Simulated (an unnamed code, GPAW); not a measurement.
**Te2Mo (model structure): converging an optical spectrum**

Numerical settings are varied one series at a time, to find where the response of Te2Mo (model structure) stops changing. The cell is first relaxed with the unnamed code.

Method: DFT, PBE, plane-wave PAW (GPAW data sets), scalar-relativistic, RPA, optical limit, in GPAW 26.7.0.

**1. Set-up**

The cell holds 3 atoms: 2 Te and 1 Mo. Cell: a = 3.594 Å, b = 3.594 Å, c = 30.959 Å, α = 90.0°, β = 90.0°, γ = 120.0°. All Se replaced by Te in a single layer of MoSe2. Vacuum lies along c. The height across the vacuum is the one that the program set for its solve, not the one typed.

**2. Relaxation**

The structure was built or cut out here, so it is relaxed before any spectrum is computed.

input.yaml reads:

```yaml
crystal:
  lattice:
    - [3.5941655863, -2.9e-09, 0.0]
    - [-1.7970827907, 3.1126387046, 0.0]
    - [0.0, 0.0, 19.30763106]
  atoms:
    - { symbol: Te, position: [0.3333333333, 0.6666666667, 0.59274755] }
    - { symbol: Te, position: [0.3333333333, 0.6666666667, 0.40734783] }
    - { symbol: Mo, position: [0.0, 0.0, 0.50004769] }
  periodic: [true, true, false]
kpoints:
  mp_grid: { grid: [9, 9, 1] }
scf:
  occupations: { method: fermi_dirac, width: 0.05 }
hamiltonian:
  xc: pbe
output:
  forces: true
  stress: true
relax:
  f_tol: 0.02
  max_steps: 50
  cell: {}
```

Started as:

```bash
dft run input.yaml --threads 1 --pin off --max-ram 5120MiB --backend cpu --events-out ev --progress --plain --runs-dir out
```

Numbers of over 12 decimals in the logs are rounded to 6 here.

Output:

```text
[...]
cell:  # Å, volume = 338.7819 Å³
    - [3.554672, -2.8330322015800365e-9, 0.0]
    - [-1.777336, 3.078436, 0.0]
    - [0.0, 0.0, 30.959259]
  atoms:
    - { symbol: Te, position: [0.333333, 0.666667, 0.370254] }
    - { symbol: Te, position: [0.333333, 0.666667, 0.253452] }
    - { symbol: Mo, position: [4.1119371297970696e-18, 3.289549702545187e-17, 0.311853] }
[key lines of the parts left out:]
SCF converged after 7 iterations
Free energy (F): -18916.729462 eV
Fermi energy:    -4.327963 eV
P = ½ c Tr σ = 0.0069 N/m
```

Elapsed: 48 s, on 1 thread of Arm Neoverse V1, shared host; peak memory 0.48 GiB.

The relaxation ends with a largest force component of 3.3e-4 eV/Å.

**3. Ground state**

First the ground state: is it a metal or has it a gap?

The cell differs from the one that the last finished run ended in (c 30.959 → 19.308 Å).

gs.py reads:

```python
from ase import Atoms
from ase.dft.bandgap import bandgap
from gpaw import GPAW, PW, FermiDirac

atoms = Atoms(['Te', 'Te', 'Mo'],
              cell=[[3.554672019603, -0.000000002843, 0.000000000000],
                    [-1.777336007339, 3.078436272519, 0.000000000000],
                    [0.000000000000, 0.000000000000, 19.307631060000]],
              scaled_positions=[[0.333333333333, 0.666666666667, 0.593644249600],
                                [0.333333333333, 0.666666666667, 0.406355750400],
                                [0.000000000000, 0.000000000000, 0.500000000000]],
              pbc=[True, True, False])
atoms.calc = GPAW(mode=PW(500), xc='PBE', kpts={'size': (9, 9, 1), 'gamma': True},
                  occupations=FermiDirac(0.05), maxiter=150, txt='gs.txt')
print('energy (eV)', atoms.get_potential_energy())
print('Fermi level (eV)', atoms.calc.get_fermi_level())
print('valence electrons', atoms.calc.get_number_of_electrons())
print('gap (eV)', bandgap(atoms.calc, output=None)[0])
print('direct gap (eV)', bandgap(atoms.calc, direct=True, output=None)[0])
atoms.calc.write('gs.gpw')
```

Started as:

```bash
OMP_NUM_THREADS=1 python gs.py
```

Output:

```text
__  _  _
 | _ |_)|_||  |
 |__||  | ||/\| - 26.7.0

Versions:
  Python: 3.12.14
  ASE:    3.29.0
  Numpy:  2.5.5
  Scipy:  1.18.1
  Libxc:  7.0.0

Input parameters:
  mode=PW(ecut=500.0),
  kpts=MonkhorstPack(size=(9, 9, 1), gamma=True),
  maxiter=150,
  occupations=Occupations(name='fermi-dirac', width=0.05, fixmagmom=False),
  xc=XC(name='PBE')

Diagonalizing LCAO Hamiltonian
Converting LCAO to pw mode

         Te

[...]
|          6 |        -5.219 |     2.000 |
[...]
|         18 |         4.231 |     0.000 |
|         19 |         4.948 |     0.000 |

Gap: 1.066 eV
Transition (v -> c):
  (s=0, k=6, n=12, [0.33, 0.33, 0.00]) -> (s=0, k=6, n=13, [0.33, 0.33, 0.00])
No difference between direct/indirect transitions
vacuum-level: 4.564  # V

--- standard output ---
energy (eV) -18.517165
Fermi level (eV) 0.209383
valence electrons 26.0
gap (eV) 1.066373
direct gap (eV) 1.066373
[key lines of the parts left out:]
Converged in 11 steps
Free energy:     -18.517166
dipole moment: (-12.435828, -8.102489, -0.000545)  # |e|*Ang
```

There is a gap, 1.07 eV on this mesh (points off the mesh can give less), so no carriers' term is needed.

**4. Bands for the response**

The response needs many more empty bands than the density does.

nscf.py reads:

```python
from ase.dft.bandgap import bandgap
from gpaw import GPAW, FermiDirac

calc = GPAW('gs.gpw').fixed_density(kpts={'size': (18, 18, 1), 'gamma': True}, nbands=63, convergence={'bands': 57},
                                    occupations=FermiDirac(0.001), txt='nscf.txt')
print('gap (eV)', bandgap(calc, output=None)[0])
print('direct gap (eV)', bandgap(calc, direct=True, output=None)[0])
print('top band over the Fermi level (eV)', min(calc.get_eigenvalues(kpt=k)[56] for k in range(len(calc.get_ibz_k_points()))) - calc.get_fermi_level())
calc.write('full.gpw', mode='all')
```

Started as:

```bash
OMP_NUM_THREADS=1 python nscf.py
```

Output:

```text
Diagonalizing LCAO Hamiltonian
Converting LCAO to pw mode
convergence criteria:
- Maximum integral of absolute [eigenst]ate change: 4e-08 eV^2 / valence electron
maximum number of iterations: 150

SCF iterations
|iter     |      energy | eigst |  dens |
|iter:   1||             | +3.62 |       |
|iter:   2||             | +2.27 |       |
|iter:   3||             | +1.30 |       |
[...]
|iter:  13||             | -6.48 |       |
|iter:  14||             | -6.94 |       |
|iter:  15||             | -7.41c|       |
SCF steps: 15
  __  _  _
 | _ |_)|_||  |
 |__||  | ||/\| - 26.7.0

Versions:
  Python: 3.12.14
  ASE:    3.29.0
  Numpy:  2.5.5
  Scipy:  1.18.1
  Libxc:  7.0.0

Input parameters:
  mode=PW(ecut=500.0),
  convergence={'bands': 57},
  gpts=array([ 20,  20, 100]),
  kpts=MonkhorstPack(size=(18, 18, 1), gamma=True),
  maxiter=150,
  nbands=63,
  occupations=Occupations(name='fermi-dirac', width=0.001, fixmagmom=False),
  parallel={},
  xc=XC(name='PBE')

--- standard output ---
gap (eV) 1.066373
direct gap (eV) 1.066373
top band over the Fermi level (eV) 18.744389
```

**5. Dielectric function, RPA**

Transitions between filled and empty bands, summed over the zone, give the optical response, so mesh, band count and broadening shape it.

The induced potential is part of this response.

df.py reads:

```python
from gpaw.response.df import DielectricFunction

df = DielectricFunction('full.gpw', frequencies={'type': 'nonlinear', 'domega0': 0.03, 'omega2': 8},
                        ecut=60,
                        eta=0.15,
                        nbands=57,
                        truncation='2D',
                        txt='df.txt')
for direction in ['x']:
    df.get_polarizability(xc='RPA', direction=direction, filename=f'df_{direction}.csv')
```

Started as:

```bash
OMP_NUM_THREADS=1 python df.py
```

Output:

```text
Using integrator: PointIntegrator
NonLinearFrequencyDescriptor(from 0.000 to 82.780 eV, 523 points)
Nonperiodic BCs:  [False False  True]
Using integrator: PointIntegrator
NonLinearFrequencyDescriptor(from 0.000 to 82.780 eV, 523 points)
Nonperiodic BCs:  [False False  True]

Calculating chi0 body with:
    Ground state adapter containing:
    Number of spins: 1
    Number of kpoints: 324
    Number of irreducible kpoints: 37
    Number of completely occupied states: 13
    Number of partially occupied states: 13

    Linear response parametrization:
    q_c: [0.0, 0.0, 0.0]
[...]
Calculating chi0 optical extensions with:
    Ground state adapter containing:
    Number of spins: 1
    Number of kpoints: 324
    Number of irreducible kpoints: 37
    Number of completely occupied states: 13
    Number of partially occupied states: 13

    Linear response parametrization:
    Number of frequency points: 523
    Planewave cutoff: 60.0
    Number of bands: 57
    Number of planewaves: 217
    Broadening (eta): 0.15
Integrating chi0 head and wings.

Symmetries of q_c:
    Direct symmetries (Uq -> q): 12
    Indirect symmetries (TUq -> q): 12
In total 24 allowed symmetries.

37 groups of equivalent kpoints. 88.580247% reduction.

Integral kind: spectral function wings
```

The absorbance of the free sheet, E ∥ x has structure finer than the step of the table below, so its rows give means over 0.5 eV, whole bins alone (the curve runs from 0 to 15.0 eV). Peaks (eV: height): 3.14: 19.0, 4.93: 18.2, 8.64: 15.8.

Sum at mesh points, not converged in k; values under the direct gap are tails of Lorentzian lines. The absorbance of the free sheet, E ∥ x by photon energy; means over each step:

photon energy (eV), absorbance of the free sheet, E ∥ x (%) and a bar:
```
      0.5        0.1 
      1.0        1.3 ##
      1.5        5.4 #########
      2.0        9.9 ################
      2.5       12.7 #####################
      3.0       18.2 ##############################
      3.5       16.7 ###########################
      4.0       13.7 ######################
      4.5       15.1 #########################
      5.0       16.4 ###########################
      5.5        9.2 ###############
      6.0        7.3 ############
      6.5        7.0 ###########
      7.0        6.8 ###########
      7.5        8.0 #############
      8.0       11.5 ###################
      8.5       15.0 #########################
      9.0       13.2 ######################
      9.5       11.6 ###################
     10.0        9.7 ################
     10.5        7.7 ############
     11.0        8.3 ##############
     11.5        6.4 ##########
     12.0        6.5 ###########
     12.5        6.6 ###########
     13.0        5.8 #########
     13.5        5.3 #########
     14.0        4.7 ########
     14.5        4.2 #######
```

**6. K-mesh of the sum at mesh points**

A plain sum over mesh points converges slowly, because sharp features of the joint density of states are sampled at few places.

df.py is that of step 5.

Each run of this series follows a band step on its own mesh, and only the first axis is run.

```tsv
k-mesh of the sum at mesh points	static polarisability along x (Å)	against the last (%)	curve against the last (%)
9×9×1	9.414	+0.40	9.3
15×15×1	9.376	+0.00	3.6
18×18×1	9.376	+0.00	0.0
```

The curve's departure is the area between Im ε of a run and of the last, over the area under the last, as far as both reach.

The runs together. Absorbance of the free sheet against photon energy; read off at these points:

```tsv
photon energy (eV)	9×9×1 (%)	15×15×1 (%)	18×18×1 (%)
0.000	0	0	0
0.250	0.0230	0.0219	0.0219
0.500	0.108	0.101	0.101
0.750	0.356	0.311	0.309
1.000	1.42	1.07	1.06
1.250	2.02	2.91	2.82
1.500	5.36	4.69	4.87
1.750	9.60	9.80	9.85
2.000	9.73	9.68	9.59
2.250	10.9	9.75	9.97
2.500	11.3	12.6	12.2
2.750	13.6	16.6	16.5
3.000	20.3	18.8	18.5
3.139	23.2	17.7	19.0
3.250	21.3	17.2	18.2
3.500	14.4	18.0	17.2
3.750	14.4	14.0	14.4
4.000	14.1	14.0	14.1
4.250	12.1	13.2	13.0
4.500	16.3	15.1	15.2
4.750	17.1	17.0	16.6
4.887	18.1	18.3	18.1
4.934	18.2	18.1	18.2
5.000	17.5	17.2	17.8
5.250	12.7	12.3	12.3
5.500	8.40	9.15	8.72
5.750	7.46	7.83	8.06
6.000	6.76	7.35	7.15
6.250	6.28	6.46	6.55
6.500	8.39	7.04	7.21
6.548	8.78	7.14	7.40
6.750	8.56	7.49	7.45
7.000	5.29	6.76	6.60
7.250	5.61	6.22	6.51
7.500	9.13	7.68	7.81
7.750	8.82	10.4	9.99
8.000	12.2	11.3	11.2
8.250	14.3	13.3	13.6
8.330	15.2	14.5	14.2
8.500	14.6	14.9	15.2
8.750	13.4	14.9	14.6
9.000	14.0	13.7	13.1
9.250	11.3	13.0	12.4
9.500	10.9	10.5	11.6
9.750	12.3	10.6	11.2
9.820	12.8	10.7	11.2
10.000	11.3	9.42	9.60
10.250	9.36	9.63	7.98
10.500	7.91	7.94	7.57
10.750	7.28	7.98	7.87
11.000	7.38	7.69	8.71
11.250	6.61	6.64	7.65
11.500	5.87	5.94	6.19
11.750	6.29	6.95	6.05
12.000	6.71	7.55	6.68
12.250	6.45	6.94	6.72
12.500	6.19	6.13	6.69
12.750	6.27	5.57	6.14
13.000	5.60	5.65	5.61
13.250	6.31	5.80	5.82
13.500	6.28	5.73	5.35
13.750	5.01	4.68	4.66
14.000	4.65	4.57	4.88
14.250	4.02	4.34	4.15
14.500	4.00	4.26	4.14
14.750	4.85	4.66	4.70
```

Even the cheapest run, 9×9×1, lies within 1 % of the last. The whole curve is within 5 % from 15×15×1 on.

**7. Number of bands**

Each empty band adds transitions at higher energy and a little to the static response.

df.py, as its differences from that of step 6:

```diff
@@ -5,3 +5,3 @@
                         eta=0.15,
-                        nbands=57,
+                        nbands=17,
                         truncation='2D',
```

The other runs of the series differ from it in this setting alone.

```tsv
number of bands	static polarisability along x (Å)	against the last (%)
17 bands	8.329	-11.17
20 bands	8.736	-6.83
26 bands	9.205	-1.82
39 bands	9.335	-0.44
57 bands	9.376	+0.00
```

The runs together. The absorbance of the free sheet by photon energy; read off at these points:

```tsv
photon energy (eV)	17 bands (%)	26 bands (%)	57 bands (%)
0.00	0	0	0
0.20	0.0133	0.0136	0.0138
0.40	0.0578	0.0592	0.0600
0.60	0.154	0.158	0.160
0.80	0.372	0.382	0.388
1.00	1.01	1.04	1.06
1.20	2.41	2.48	2.53
1.40	3.55	3.64	3.70
1.60	6.33	6.45	6.55
1.80	10.2	10.3	10.4
2.00	9.55	9.56	9.59
2.20	9.70	9.73	9.79
2.40	11.2	11.2	11.3
2.60	13.6	13.7	13.8
2.80	16.9	17.0	17.1
3.00	18.5	18.5	18.5
3.14	19.1	19.0	19.0
3.20	18.9	18.8	18.8
3.40	16.7	16.7	16.7
3.60	16.9	16.8	16.8
3.80	14.0	13.9	13.9
4.00	14.1	14.1	14.1
4.20	12.6	12.9	12.9
4.40	13.9	14.8	14.8
4.60	14.5	15.5	15.6
4.80	16.1	17.1	17.1
4.93	17.3	18.2	18.2
5.00	16.9	17.9	17.8
5.20	13.4	13.6	13.3
5.40	9.41	9.91	9.67
5.60	7.02	8.40	8.29
```

From 39 bands on, the result stays within 1 % of the last run.

**8. Local-field cutoff**

This series holds local fields. The dielectric matrix grows with this cutoff, and its cost grows faster.

df.py, as its differences from that of step 7:

```diff
@@ -3,5 +3,5 @@
 df = DielectricFunction('full.gpw', frequencies={'type': 'nonlinear', 'domega0': 0.03, 'omega2': 8},
-                        ecut=60,
+                        ecut=10,
                         eta=0.15,
-                        nbands=17,
+                        nbands=57,
                         truncation='2D',
```

The other runs of the series differ from it in this setting alone.

```tsv
local-field cutoff	static polarisability along x (Å)	against the last (%)	curve against the last (%)
10 eV	9.999	+9.75	9.6
20 eV	9.684	+6.29	5.1
40 eV	9.463	+3.87	3.4
60 eV	9.376	+2.92	2.2
100 eV	9.111	+0.00	0.0
```

The absorbance of the free sheet has structure finer than the step of the table below, so its rows give means over 0.5 eV, whole bins alone (the curve runs from 0 to 15.0 eV). Peaks (eV: height): 10 eV 3.14: 18.6, 4.89: 18.9, 8.58: 17.7; 40 eV 3.14: 18.9, 4.93: 18.3, 8.58: 15.9; 100 eV 3.18: 18.8, 4.93: 18.3, 8.64: 15.9.

The runs together. Absorbance of the free sheet against photon energy; means over each step:

```tsv
photon energy (eV)	10 eV (%)	40 eV (%)	100 eV (%)
0.5	0.141	0.125	0.114
1.0	1.57	1.33	1.18
1.5	6.34	5.62	5.01
2.0	9.78	9.80	9.68
2.5	12.7	12.6	12.3
3.0	18.1	18.1	17.9
3.5	17.4	16.9	16.5
4.0	14.9	14.0	13.5
4.5	16.9	15.5	14.9
5.0	16.3	16.3	16.5
5.5	8.74	8.99	9.47
6.0	7.07	7.10	7.42
6.5	6.98	6.97	7.07
7.0	7.02	6.75	6.79
7.5	9.32	8.02	7.96
8.0	13.4	11.6	11.4
8.5	17.0	15.0	15.0
9.0	14.2	13.2	13.3
9.5	12.4	11.6	11.7
10.0	10.2	9.56	9.79
10.5	8.37	7.58	7.69
11.0	8.88	8.19	8.36
11.5	6.87	6.28	6.49
12.0	7.59	6.46	6.58
12.5	7.25	6.55	6.66
13.0	6.18	5.74	5.85
13.5	5.53	5.27	5.38
14.0	4.98	4.63	4.71
14.5	4.58	4.21	4.25
```

The last two runs still differ by 2.9 %, so the local-field cutoff isn't converged to 1 % within this series. The whole curve is within 5 % from 40 eV on.

**9. Summary of results**

- k-mesh of the sum at mesh points: 9×9×1 (9.414 Å)
- number of bands: 39 bands (9.335 Å)
- local-field cutoff: not converged (9.111 Å)

In words: Settings that hold the static response within 1 %: number of bands: 39 bands; k-mesh of the sum at mesh points: 9×9×1. Not converged here: local-field cutoff. The static response is most sensitive to the number of bands, where the cheapest run is off by 11.2 %. For the whole curve within 5 %: k-mesh of the sum at mesh points: 15×15×1; local-field cutoff: 40 eV. Converging each setting alone doesn't prove that they hold together. Convergence concerns the numerics only. Excitons and phonon-assisted transitions are missing; PBE gaps are as a rule too small, which pulls the onset down and the polarisability up. Spin-orbit coupling is left out although heavy atoms are present. GPAW gives the polarisability directly, with the Coulomb interaction cut off across the sheet. In this version of GPAW the matrix elements of the optical limit are incomplete, which can lower ε − 1 by up to a tenth where first-row anions or d states rule, and shift it by more in d metals. In the base run the sum runs over mesh points 0.11 Å⁻¹ apart with no interpolation, so peaks are partly noise of the mesh; over so small a direct gap single mesh points weigh heavily, so ε∞, n and their changes from run to run can be far off. Besides steps told in other documents, this task had 1 step that the program refused or didn't finish; those not told in a step above aren't shown.

[Machine, clock and banner lines and Python warnings are left out of the logs.]

[Logs are printed without paths, hosts, clocks, repeated set-up lines and the standing remarks that a program may print on its own settings, such as how far it seeks lower states.]

[Hosts, paths, dates, database ids (printed as entryN), source tags and the programs' standing remarks are cut or masked in the printed files.]
